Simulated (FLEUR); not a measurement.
# FeS2 (Marcasite): which magnetic order is lowest, part 2 of 2

Aim: find out whether FeS2 (Marcasite) carries moments, and which collinear order costs least.

FLEUR MaX-R8.1; PBEsol; all-electron FLAPW, Dirac cores, scalar-relativistic bands.

So far. Step 2 (Run 1 (ferro ++)): After 32 cycles the seed has died away: no moment is left.

The database entry behind the starting cell differs from later determinations by our own check (an axis about 0.6 % short against later determinations), so it need not match the best structure at ambient conditions.

### 3. Start 2: antiferro +-

Reversing part of the moments tests the sign of the couplings between them.

Input file inp.xml:

```
<?xml version="1.0" encoding="UTF-8" standalone="no"?>
<fleurInput fleurInputVersion="0.39">
   <comment>
      FeS2
   </comment>
   <calculationSetup>
      <cutoffs Kmax="4.4" Gmax="13.2" GmaxXC="13.2" numbands="0"/>
      <scfLoop itmax="130" minDistance="0.00002" maxIterBroyd="15" imix="Anderson" alpha="0.05" precondParam="0.0" spinf="2.0" sdNocoIR="T"/>
      <coreElectrons ctail="T" frcor="F" kcrel="0" coretail_lmax="0"/>
      <xcFunctional name="PBEs" relativisticCorrections="F"/>
      <magnetism jspins="2"/>
      <soc l_soc="F" theta="0.0" phi="0.0" spav="F"/>
      <expertModes spex="0" secvar="F"/>
      <geometryOptimization l_f="F" forcealpha="1.0" forcemix="BFGS" epsdisp="0.00001" epsforce="0.00001"/>
      <ldaU l_linMix="F" mixParam="0.05" spinf="1.0"/>
   </calculationSetup>
   <cell>
      <bzIntegration valenceElectrons="56.0" mode="hist" fermiSmearingEnergy="0.00293995">
         <kPointListSelection listName="default-1"/>
         <xi:include xmlns:xi="http://www.w3.org/2001/XInclude" href="kpts.xml"> </xi:include>
      </bzIntegration>
      <xi:include xmlns:xi="http://www.w3.org/2001/XInclude" href="sym.xml"> </xi:include>
      <bulkLattice scale="1.0">
         <bravaisMatrix>
            <row-1>    8.3903839932240007     0.0000000000000000     0.0000000000000000</row-1>
            <row-2>    0.0000000000000000    10.1856238115939988     0.0000000000000000</row-2>
            <row-3>    0.0000000000000000     0.0000000000000000     6.3683770399019997</row-3>
         </bravaisMatrix>
      </bulkLattice>
   </cell>
   <atomSpecies>
      <species name="Iron (Fe) 4.000" element="Fe" atomicNumber="26">
         <mtSphere radius="2.47" gridPoints="817" logIncrement="0.015"/>
         <atomicCutoffs lmax="10" lnonsphr="8"/>
         <electronConfig flipSpins="F">
            <coreConfig>(1s1/2) (2s1/2) (2p1/2) (2p3/2)</coreConfig>
            <valenceConfig>(3s1/2) (3p1/2) (3p3/2) (4s1/2) (3d3/2) (3d5/2)</valenceConfig>
            <stateOccupation state="(3d3/2)" spinUp="2.0" spinDown="0.4"/>
            <stateOccupation state="(3d5/2)" spinUp="3.0" spinDown="0.6"/>
         </electronConfig>
         <energyParameters s="4" p="4" d="3" f="4"/>
         <lo type="SCLO" l="0" n="3" eDeriv="0"/>
         <lo type="SCLO" l="1" n="3" eDeriv="0"/>
      </species>
      <species name="Iron (Fe) -4.000" element="Fe" atomicNumber="26">
         <mtSphere radius="2.47" gridPoints="817" logIncrement="0.015"/>
         <atomicCutoffs lmax="10" lnonsphr="8"/>
         <electronConfig flipSpins="F">
            <coreConfig>(1s1/2) (2s1/2) (2p1/2) (2p3/2)</coreConfig>
            <valenceConfig>(3s1/2) (3p1/2) (3p3/2) (4s1/2) (3d3/2) (3d5/2)</valenceConfig>
            <stateOccupation state="(3d3/2)" spinUp="0.4" spinDown="2.0"/>
            <stateOccupation state="(3d5/2)" spinUp="0.6" spinDown="3.0"/>
         </electronConfig>
         <energyParameters s="4" p="4" d="3" f="4"/>
         <lo type="SCLO" l="0" n="3" eDeriv="0"/>
         <lo type="SCLO" l="1" n="3" eDeriv="0"/>
      </species>
      <species name="Sulfur (S)" element="S" atomicNumber="16">
         <mtSphere radius="1.61" gridPoints="533" logIncrement="0.021"/>
         <atomicCutoffs lmax="6" lnonsphr="4"/>
         <electronConfig flipSpins="F">
            <coreConfig>(1s1/2) (2s1/2) (2p1/2) (2p3/2)</coreConfig>
            <valenceConfig>(3s1/2) (3p1/2) (3p3/2)</valenceConfig>
            <stateOccupation state="(3p1/2)" spinUp="0.666667" spinDown="0.666667"/>
            <stateOccupation state="(3p3/2)" spinUp="1.333333" spinDown="1.333333"/>
         </electronConfig>
         <energyParameters s="3" p="3" d="3" f="4"/>
      </species>
   </atomSpecies>
   <atomGroups>
      <atomGroup species="Iron (Fe) 4.000">
         <relPos label="                   1">.0000000000 .0000000000 .0000000000</relPos>
         <force calculate="T" relaxXYZ="TTT"/>
      </atomGroup>
      <atomGroup species="Iron (Fe) -4.000">
         <relPos label="                   2">1.000/2.000 1.000/2.000 1.000/2.000</relPos>
         <force calculate="T" relaxXYZ="TTT"/>
      </atomGroup>
      <atomGroup species="Sulfur (S)">
         <relPos label="                   3">.2030000000 3.000/8.000 .0000000000</relPos>
         <relPos label="                   5">-.2030000000 -3.000/8.000 .0000000000</relPos>
         <force calculate="T" relaxXYZ="TTT"/>
      </atomGroup>
      <atomGroup species="Sulfur (S)">
         <relPos label="                   4">.2970000000 -1.000/8.000 1.000/2.000</relPos>
         <relPos label="                   6">-.2970000000 1.000/8.000 1.000/2.000</relPos>
         <force calculate="T" relaxXYZ="TTT"/>
      </atomGroup>
   </atomGroups>
   <output dos="F" band="F" slice="F">
      <bandDOS minEnergy="-.5*Htr" maxEnergy="0.5*Htr" sigma="0.015" storeEVData="T"/>
      <plotting iplot="0" polar="F">
         <plot TwoD="T" vec1="  1.0  0.0  0.0" vec2="  0.0  1.0  0.0" vec3="  0.0  0.0  1.0" zero="  0.0  0.0  0.0" file="plot"/>
      </plotting>
      <moessbauerParams electricFieldGradient="F" isomerShift="F" coreHyperfine="F" valenceHyperfine="F"/>
   </output>
</fleurInput>
```

Input file crystal.txt:

```
FeS2
&input film=F cartesian=F /
4.44000000000  0.00000000000  0.00000000000
0.00000000000  5.39000000000  0.00000000000
0.00000000000  0.00000000000  3.37000000000
1.8897261246
1.0 1.0 1.0

6
26 0.00000000000  0.00000000000  0.00000000000 : 4.000
26 0.50000000000  0.50000000000  0.50000000000 : -4.000
16 0.20300000000  0.37500000000  0.00000000000
16 0.29700000000  0.87500000000  0.50000000000
16 0.79700000000  0.62500000000  0.00000000000
16 0.70300000000  0.12500000000  0.50000000000

&kpt div1=6 div2=6 div3=6 gamma=T /
```

Run with:

```console
$ OMP_NUM_THREADS=1 inpgen -f crystal.txt > inpgen.log  # inp.xml is then edited as shown
$ OMP_NUM_THREADS=1 mpirun -n 4 fleur_MPI > fleur.log
```

The log of the run:

```text
[banner, memory and clock lines left out]
Welcome to FLEUR        (www.flapw.de)
      MaX-Release 8.1          (www.max-centre.eu)

 ========== k-point set info ==========
 Selected k-point list: default-1
 k-point list type: mesh
 6 x 6 x 6
 Number of k points: 80

 ------------Calculation Setup---------------------------
 Number of PE/node        :            4
 Number of OMP-threads    :            1
 k-points in parallel     :            4
 pe's per k-point         :            1
 No of k-point loops      :           20
 Eigenvalue solver        :       lapack
 Number of basis functions:          828
 Approximate size of matrices (H+S) per k-point:         0.010 GB
 Iteration:     1   Distance:      31.91717437 me/bohr^3
 Iteration:     2   Distance:      29.91902598 me/bohr^3
 Iteration:     3   Distance:      20.45923508 me/bohr^3
 Iteration:     4   Distance:      14.94085476 me/bohr^3
 Iteration:     5   Distance:      14.36550315 me/bohr^3
 Iteration:     6   Distance:       6.26187226 me/bohr^3
 Iteration:     7   Distance:       4.16065746 me/bohr^3
 Iteration:     8   Distance:      10.30080609 me/bohr^3
 Iteration:     9   Distance:       2.09055366 me/bohr^3
 Iteration:    10   Distance:       2.48384364 me/bohr^3
 Iteration:    11   Distance:       0.35611004 me/bohr^3
 Iteration:    12   Distance:       0.36723592 me/bohr^3
 Iteration:    13   Distance:       0.15963289 me/bohr^3
 Iteration:    14   Distance:       0.19846804 me/bohr^3
 Iteration:    15   Distance:       0.13602049 me/bohr^3
 Iteration:    16   Distance:       0.13268269 me/bohr^3
 Iteration:    17   Distance:       0.12081335 me/bohr^3
 Iteration:    18   Distance:       0.04323269 me/bohr^3
 Iteration:    19   Distance:       0.03823400 me/bohr^3
 Iteration:    20   Distance:       0.01541453 me/bohr^3
 Iteration:    21   Distance:       0.00594506 me/bohr^3
 Iteration:    22   Distance:       0.00236093 me/bohr^3
 Iteration:    23   Distance:       0.00096873 me/bohr^3
 Iteration:    24   Distance:       0.00055847 me/bohr^3
 Iteration:    25   Distance:       0.00043211 me/bohr^3
 Iteration:    26   Distance:       0.00013468 me/bohr^3
 Iteration:    27   Distance:       0.00005844 me/bohr^3
 Iteration:    28   Distance:       0.00006314 me/bohr^3
 Iteration:    29   Distance:       0.00000841 me/bohr^3

 ********************************************************************
 Run finished successfully
 Stop message:
   all done
 ********************************************************************

--- out.xml (last complete iteration) ---
<iteration numberForCurrentRun="   29" overallNumber="   29">
         [... left out ...]
         <bandgap value="0.8226375196" units="eV"/>
         <sumValenceSingleParticleEnergies value="-23.3729305364" units="Htr"/>
         <FermiEnergy value="0.3814240636" units="Htr"/>
         <valenceDensity>
            <mtCharges spin="1">
               <mtCharge atomType="1" total="7.9729526" s="1.2382710" p="3.3578760" d="3.3156013" f="0.0461144"/>
               <mtCharge atomType="2" total="7.9729530" s="1.2382711" p="3.3578761" d="3.3156016" f="0.0461144"/>
               <mtCharge atomType="3" total="1.2338811" s="0.4755177" p="0.7286372" d="0.0282797" f="0.0012795"/>
               <mtCharge atomType="4" total="1.2338811" s="0.4755177" p="0.7286373" d="0.0282797" f="0.0012795"/>
            </mtCharges>
            <mtCharges spin="2">
               <mtCharge atomType="1" total="7.9729528" s="1.2382710" p="3.3578761" d="3.3156016" f="0.0461144"/>
               <mtCharge atomType="2" total="7.9729527" s="1.2382711" p="3.3578761" d="3.3156014" f="0.0461144"/>
               <mtCharge atomType="3" total="1.2338811" s="0.4755177" p="0.7286372" d="0.0282797" f="0.0012795"/>
               <mtCharge atomType="4" total="1.2338811" s="0.4755177" p="0.7286373" d="0.0282797" f="0.0012795"/>
            </mtCharges>
            <spinDependentCharge spin="1" total="28.0000000" interstitial="7.1185699" mtSpheres="20.8814301"/>
            <spinDependentCharge spin="2" total="28.0000000" interstitial="7.1185699" mtSpheres="20.8814301"/>
            <totalCharge value="55.9999999999"/>
         </valenceDensity>
         [... left out ...]
         <magneticMomentsInMTSpheres units="muBohr">
            <globalMagMoment atomType="1" vec="0.00000   0.00000   0.00000"/>
            <localMagMoment atomType="1" vec="0.00000   0.00000   0.00000"/>
            <globalMagMoment atomType="2" vec="0.00000   0.00000   0.00000"/>
            <localMagMoment atomType="2" vec="0.00000   0.00000   0.00000"/>
            <globalMagMoment atomType="3" vec="0.00000   0.00000   0.00000"/>
            <localMagMoment atomType="3" vec="0.00000   0.00000   0.00000"/>
            <globalMagMoment atomType="4" vec="0.00000   0.00000   0.00000"/>
            <localMagMoment atomType="4" vec="0.00000   0.00000   0.00000"/>
         </magneticMomentsInMTSpheres>
         [... left out ...]
         <totalEnergy value="    -4137.7049017198" units="Htr">
            <sumOfEigenvalues value="    -2350.6581576465">
               <coreElectrons value="-2327.2852271101"/>
               <valenceElectrons value="-23.3729305364"/>
            </sumOfEigenvalues>
            <densityCoulombPotentialIntegral value="-6254.7750035638"/>
            <densityEffectivePotentialIntegral value="-6528.9465496668"/>
            <chargeDenXCDenIntegral value="-209.6362718154"/>
            <FockExchangeEnergyValence value="0.0000000000"/>
            <FockExchangeEnergyCore value="0.0000000000"/>
         [... left out ...]
            <tkbTimesEntropy value="0.0000393511"/>
            <freeEnergy value="-4137.7049410710"/>
            <extrapolationTo0K value="-4137.7049213954"/>
         </totalEnergy>
         <densityConvergence units="me/bohr^3">
            <chargeDensity spin="1" distance="0.0000049804"/>
            <chargeDensity spin="2" distance="0.0000048303"/>
            <overallChargeDensity distance="0.0000084058"/>
            <spinDensity distance="0.0000050610"/>
         </densityConvergence>
      </iteration>
```

Wall time 4.9 min (4 MPI ranks of AMD EPYC 7R13 (Zen 3), shared host); peak memory 0.56 GiB.

The spin moment in the muffin-tin sphere vanishes on all atoms.

Read from the output:

| Property | Result |
| --- | --- |
| free energy | -112592.6873 eV |
| program's band gap on this mesh (in a metal only a level spacing) | 0.8226 eV |
| final state | non-magnetic |

It ends in the same state without moments as the first start; the 1.4e-5 meV a seeded atom between them is numerical noise.

### 4. Run 3 (no spin polarisation)

A spinless run gives the zero against which the gain from the moments is read.

inp.xml: that of step 3 with these lines changed.

```diff
@@ -10,3 +10,3 @@
       <xcFunctional name="PBEs" relativisticCorrections="F"/>
-      <magnetism jspins="2"/>
+      <magnetism jspins="1"/>
       <soc l_soc="F" theta="0.0" phi="0.0" spav="F"/>
@@ -31,3 +31,3 @@
    <atomSpecies>
-      <species name="Iron (Fe) 4.000" element="Fe" atomicNumber="26">
+      <species name="Iron (Fe)" element="Fe" atomicNumber="26">
          <mtSphere radius="2.47" gridPoints="817" logIncrement="0.015"/>
@@ -37,17 +37,4 @@
             <valenceConfig>(3s1/2) (3p1/2) (3p3/2) (4s1/2) (3d3/2) (3d5/2)</valenceConfig>
-            <stateOccupation state="(3d3/2)" spinUp="2.0" spinDown="0.4"/>
-            <stateOccupation state="(3d5/2)" spinUp="3.0" spinDown="0.6"/>
-         </electronConfig>
-         <energyParameters s="4" p="4" d="3" f="4"/>
-         <lo type="SCLO" l="0" n="3" eDeriv="0"/>
-         <lo type="SCLO" l="1" n="3" eDeriv="0"/>
-      </species>
-      <species name="Iron (Fe) -4.000" element="Fe" atomicNumber="26">
-         <mtSphere radius="2.47" gridPoints="817" logIncrement="0.015"/>
-         <atomicCutoffs lmax="10" lnonsphr="8"/>
-         <electronConfig flipSpins="F">
-            <coreConfig>(1s1/2) (2s1/2) (2p1/2) (2p3/2)</coreConfig>
-            <valenceConfig>(3s1/2) (3p1/2) (3p3/2) (4s1/2) (3d3/2) (3d5/2)</valenceConfig>
-            <stateOccupation state="(3d3/2)" spinUp="0.4" spinDown="2.0"/>
-            <stateOccupation state="(3d5/2)" spinUp="0.6" spinDown="3.0"/>
+            <stateOccupation state="(3d3/2)" spinUp="1.200000" spinDown="1.200000"/>
+            <stateOccupation state="(3d5/2)" spinUp="1.800000" spinDown="1.800000"/>
          </electronConfig>
@@ -70,7 +57,4 @@
    <atomGroups>
-      <atomGroup species="Iron (Fe) 4.000">
+      <atomGroup species="Iron (Fe)">
          <relPos label="                   1">.0000000000 .0000000000 .0000000000</relPos>
-         <force calculate="T" relaxXYZ="TTT"/>
-      </atomGroup>
-      <atomGroup species="Iron (Fe) -4.000">
          <relPos label="                   2">1.000/2.000 1.000/2.000 1.000/2.000</relPos>
@@ -80,7 +64,4 @@
          <relPos label="                   3">.2030000000 3.000/8.000 .0000000000</relPos>
+         <relPos label="                   4">.2970000000 -1.000/8.000 1.000/2.000</relPos>
          <relPos label="                   5">-.2030000000 -3.000/8.000 .0000000000</relPos>
-         <force calculate="T" relaxXYZ="TTT"/>
-      </atomGroup>
-      <atomGroup species="Sulfur (S)">
-         <relPos label="                   4">.2970000000 -1.000/8.000 1.000/2.000</relPos>
          <relPos label="                   6">-.2970000000 1.000/8.000 1.000/2.000</relPos>
```

crystal.txt: that of step 3 with these lines changed.

```diff
@@ -9,4 +9,4 @@
 6
-26 0.00000000000  0.00000000000  0.00000000000 : 4.000
-26 0.50000000000  0.50000000000  0.50000000000 : -4.000
+26 0.00000000000  0.00000000000  0.00000000000
+26 0.50000000000  0.50000000000  0.50000000000
 16 0.20300000000  0.37500000000  0.00000000000
```

The log of the run:

```text
[banner, memory and clock lines left out]
Welcome to FLEUR        (www.flapw.de)
      MaX-Release 8.1          (www.max-centre.eu)

 ========== k-point set info ==========
 Selected k-point list: default-1
 k-point list type: mesh
 6 x 6 x 6
 Number of k points: 64

 [... set-up left out ...]
 Iteration:     1   Distance:      25.25455213 me/bohr^3
 Iteration:     2   Distance:      21.09446044 me/bohr^3
 Iteration:     3   Distance:      18.62457718 me/bohr^3
 Iteration:     4   Distance:       7.04978495 me/bohr^3
 Iteration:     5   Distance:       4.01784106 me/bohr^3
[...]
<FermiEnergy value="0.3814240706" units="Htr"/>
         [... left out ...]
         <totalEnergy value="    -4137.7049017094" units="Htr">
            <sumOfEigenvalues value="    -2350.6581598408">
               <coreElectrons value="-2327.2852294714"/>
               <valenceElectrons value="-23.3729303694"/>
            </sumOfEigenvalues>
         [... left out ...]
            <freeEnergy value="-4137.7049410606"/>
            <extrapolationTo0K value="-4137.7049213850"/>
         </totalEnergy>
         <densityConvergence units="me/bohr^3">
            <chargeDensity spin="1" distance="0.0000111804"/>
         </densityConvergence>
      </iteration>
```

Wall time 77 s (4 MPI ranks); peak memory 0.36 GiB.

Numbers from this step:

```
free energy                                                       : -112592.6873 eV
program's band gap on this mesh (in a metal only a level spacing) : 0.8226 eV
final state                                                       : non-magnetic (no spin polarisation)
```

It ends in the same state without moments as the first start; the 1.3e-4 meV a seeded atom between them is numerical noise.

### 5. The states side by side

Free energies are divided by the number of seeded atoms.

Orders:

```
               start   final state  typed order kept  energy over the lowest (meV a seeded atom)  largest sphere moment (μB)  net moment (μB a primitive cell)  mesh matched  CPU time (s)
            ferro ++  non-magnetic                no                                           0                           0                                 0           yes         993.8
        antiferro +-  non-magnetic                no                                           0                           0                                 0           yes          1173
no spin polarisation  non-magnetic                 -                                     1.42e-4                           0                                 0           yes         306.2
```

### 6. Results

```yaml
lowest_state_found: non-magnetic (typed antiferro +-)
largest_site_spin_moment: 0 μB
```

What this shows: The lowest state carries no moment above 0.15 μB, and no start kept one. This is the lowest of 3 finished starts, no proof of the ground state.

[Logs and program files are shortened in this print: banners, set-up blocks, solver, clock and traceback lines can be left out without a mark of their own.]

[Logs are printed without paths, hosts, clocks, repeated set-up lines and the standing remarks that a program may print on its own settings, such as how far it seeks lower states.]

[Hosts, paths, dates, database ids (printed as entryN), source tags and the programs' standing remarks are cut or masked in the printed files.]

[Where a cell is said to come from a database of computed structures, the database is the Materials Project.]
